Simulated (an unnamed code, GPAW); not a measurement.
# Cost against accuracy in the optics of GaS (model structure), part 2 of 2

How far do the settings move the optical read-outs of GaS (model structure)? The cell was made here by substitution or stacking, whether or not such a phase is known. The cell is first relaxed with the unnamed code.

GPAW 26.7.0; DFT, revPBE, plane-wave PAW (GPAW data sets), scalar-relativistic, RPA, optical limit.

So far. Step 6 (Fewer bands): The static polarisability goes from 3.22 to 3.20 Å. Step 7 (Broadening, 0.3 eV): The static polarisability stays at 3.22 Å and the strongest peak goes from 5.22 to 5.17 eV.

### 9. Scissors of 1.5 eV

The gap is opened by hand; the transitions move up and the static response falls.

Input file df.py:

```python
from gpaw.response.df import DielectricFunction

df = DielectricFunction('full.gpw', frequencies={'type': 'nonlinear', 'domega0': 0.03, 'omega2': 8},
                        ecut=50,
                        eta=0.15,
                        nbands=52,
                        truncation='2D',
                        eshift=1.5,
                        txt='df.txt')
for direction in ['x']:
    df.get_polarizability(xc='RPA', direction=direction, filename=f'df_{direction}.csv')
```

Started as:

```sh
$ OMP_NUM_THREADS=1 python df.py
```

Numbers of over 12 decimals in the logs are rounded to 6 here.

Output:

```text
Using integrator: PointIntegrator
NonLinearFrequencyDescriptor(from 0.000 to 34.099 eV, 412 points)
Nonperiodic BCs:  [False False  True]
Using integrator: PointIntegrator
NonLinearFrequencyDescriptor(from 0.000 to 34.099 eV, 412 points)
Nonperiodic BCs:  [False False  True]

Calculating chi0 body with:
    Ground state adapter containing:
    Number of spins: 1
    Number of kpoints: 576
    Number of irreducible kpoints: 61
    Number of completely occupied states: 9
    Number of partially occupied states: 9

    Linear response parametrization:
    q_c: [0.0, 0.0, 0.0]
[...]
Calculating chi0 optical extensions with:
    Ground state adapter containing:
    Number of spins: 1
    Number of kpoints: 576
    Number of irreducible kpoints: 61
    Number of completely occupied states: 9
    Number of partially occupied states: 9

    Linear response parametrization:
    Number of frequency points: 412
    Planewave cutoff: 50.0
    Number of bands: 52
    Number of planewaves: 191
    Broadening (eta): 0.15
Integrating chi0 head and wings.

Symmetries of q_c:
    Direct symmetries (Uq -> q): 12
    Indirect symmetries (TUq -> q): 12
In total 24 allowed symmetries.

61 groups of equivalent kpoints. 89.409722% reduction.

Integral kind: spectral function wings
```

Numbers from this step:

```
static polarisability along x : 2.567 Å
strongest absorbance peak     : 6.386 eV
peak absorbance               : 26.59 %
```

The runs together. The absorbance of the free sheet by photon energy; read off at these points:

```csv
photon energy (eV),base run (%),scissors of 1.5 eV (%)
0.00,0,0
0.50,0.00579,0.00255
1.00,0.0250,0.0106
1.50,0.0646,0.0255
2.00,0.144,0.0499
2.50,0.336,0.0895
3.00,1.25,0.156
3.50,5.04,0.279
4.00,8.10,0.563
4.50,10.8,1.90
5.00,21.2,7.08
5.22,21.9,7.98
5.50,18.2,10.8
6.00,13.9,13.8
6.39,12.6,26.6
6.50,12.3,25.8
7.00,13.5,22.1
7.27,14.8,20.2
7.50,14.1,16.8
8.00,11.9,14.8
8.50,10.4,16.0
9.00,8.98,16.6
9.50,7.36,13.9
10.00,6.88,12.1
10.50,6.99,10.5
11.00,6.77,8.57
11.50,5.50,7.97
12.00,4.79,8.08
12.50,5.17,7.80
13.00,4.11,6.30
13.50,3.53,5.48
14.00,3.22,5.87
14.50,2.90,4.70
15.00,3.01,4.02
15.50,2.86,3.65
16.00,2.72,3.28
16.50,2.77,3.39
17.00,2.79,3.22
17.50,2.53,3.06
```

The static polarisability goes from 3.22 to 2.57 Å and the strongest peak goes from 5.22 to 6.39 eV.

### 10. Tetrahedron sum

Tetrahedron integration interpolates energies linearly between mesh points.

df.py: that of step 9 with these lines changed.

```diff
@@ -7,3 +7,3 @@
                         truncation='2D',
-                        eshift=1.5,
+                        integrationmode='tetrahedron integration',
                         txt='df.txt')
```

Started as:

```sh
$ OMP_NUM_THREADS=1 python df.py
```

Output:

```text
Using integrator: TetrahedronIntegrator
NonLinearFrequencyDescriptor(from 0.000 to 34.099 eV, 412 points)
Nonperiodic BCs:  [False False  True]
Using integrator: TetrahedronIntegrator
NonLinearFrequencyDescriptor(from 0.000 to 34.099 eV, 412 points)
Nonperiodic BCs:  [False False  True]

Calculating chi0 body with:
    Ground state adapter containing:
    Number of spins: 1
    Number of kpoints: 576
    Number of irreducible kpoints: 61
    Number of completely occupied states: 9
    Number of partially occupied states: 9

    Linear response parametrization:
    q_c: [0.0, 0.0, 0.0]
    Number of frequency points: 412
    Planewave cutoff: 50.0
    Number of bands: 52
    Number of planewaves: 191
    Broadening (eta): 0.15

Integrating chi0 body.

Symmetries of q_c:
    Direct symmetries (Uq -> q): 12
    Indirect symmetries (TUq -> q): 12
In total 24 allowed symmetries.

61 groups of equivalent kpoints. 89.409722% reduction.

--- standard output ---
[traceback left out]
scipy.spatial._qhull.QhullError: QH6154 Qhull precision error: Initial simplex is flat (facet 1 is coplanar with the interior point)

While executing:  | qhull i Qt
Options selected for Qhull 2020.2.r 2020/08/31:
  run-id 304277107  incidence  Qtriangulate  _pre-merge  _zero-centrum
  _max-width 0.16  Error-roundoff 6.3e-16  _one-merge 4.4e-15
  _near-inside 2.2e-14  Visible-distance 1.3e-15  U-max-coplanar 1.3e-15
  Width-outside 2.5e-15  _wide-facet 7.6e-15  _maxoutside 5e-15

The input to qhull appears to be less than 3 dimensional, or a
computation has overflowed.

Qhull could not construct a clearly convex simplex from points:
- p3(v4):  0.45 -0.26  0.16
- p2(v3):  0.42 -0.33  0.16
- p1(v2):  0.45 -0.26     0
- p0(v1):  0.42 -0.33     0

The center point is coplanar with a facet, or a vertex is coplanar
with a neighboring facet.  The maximum round off error for
computing distances is 6.3e-16.  The center point, facets and distances
to the center point are as follows:

center point   0.4348  -0.2947  0.08014

facet p2 p1 p0 distance= -2.8e-17
facet p3 p1 p0 distance= 2.8e-17
facet p3 p2 p0 distance= 2.8e-17
facet p3 p2 p1 distance= -2.8e-17

These points either have a maximum or minimum x-coordinate, or
they maximize the determinant for k coordinates.  Trial points
are first selected from points that maximize a coordinate.

The min and max coordinates for each dimension are:
  0:    0.4159    0.4537  difference= 0.03781
  1:   -0.3274  -2.225e-308  difference= 0.3274
  2:         0    0.1603  difference= 0.1603

If the input should be full dimensional, you have several options that
may determine an initial simplex:
  - use 'QJ'  to joggle the input and make it full dimensional
  - use 'QbB' to scale the points to the unit cube
  - use 'QR0' to randomly rotate the input for different maximum points
  - use 'Qs'  to search all points for the initial simplex
  - use 'En'  to specify a maximum roundoff error less than 6.3e-16.
  - trace execution with 'T3' to see the determinant for each point.

If the input is lower dimensional:
  - use 'QJ' to joggle the input and make it full dimensional
  - use 'Qbk:0Bk:0' to delete coordinate k from the input.  You should
    pick the coordinate with the least range.  The hull will have the
    correct topology.
  - determine the flat containing the points, rotate the points
    into a coordinate plane, and delete the other coordinates.
  - add one or more points to make the input full dimensional.
```

The run ended with an error.

### 11. Runs side by side

Missteps, static runs and runs along another axis are left out of this table.

Results by setting:

```csv
no.,run,static polarisability along x (Å)
1,"dielectric function, RPA",3.225
2,fewer bands,3.196
3,"broadening, 0.3 eV",3.217
4,scissors of 1.5 eV,2.567
```

### 12. Summary of results

```yaml
static_polarisability_along_x: 3.22 Å
strongest_absorbance_peak: 5.22 eV
peak_absorbance: 21.9 %
```

**Reading.** The static polarisability, missteps apart, moves most in “scissors of 1.5 eV” (-20 %). It changes by under 1 % in “fewer bands” and “broadening, 0.3 eV”. In the base run the highest peak of the absorbance is 21.9 % of normally incident light, at 5.22 eV (E ∥ x, up to 18 eV). Across the runs of step 11 the static polarisability along x runs from 2.57 Å (scissors of 1.5 eV) to 3.22 Å (dielectric function, RPA). Excitons and phonon-assisted transitions are missing; revPBE gaps are as a rule too small, which pulls the onset down and the polarisability up. The sum runs over mesh points, so small or evenly spaced maxima can still be ripples of the mesh. The curves end at 18 eV, about where the summed bands run out. GPAW gives the polarisability directly, with the Coulomb interaction cut off across the sheet. Besides steps told in other documents, this task had 1 step that the program refused or didn't finish; those not told in a step above aren't shown.

[Machine, clock and banner lines and Python warnings are left out of the logs.]

[Logs are printed without paths, hosts, clocks, repeated set-up lines and the standing remarks that a program may print on its own settings, such as how far it seeks lower states.]

[Hosts, paths, dates, database ids (printed as entryN), source tags and the programs' standing remarks are cut or masked in the printed files.]
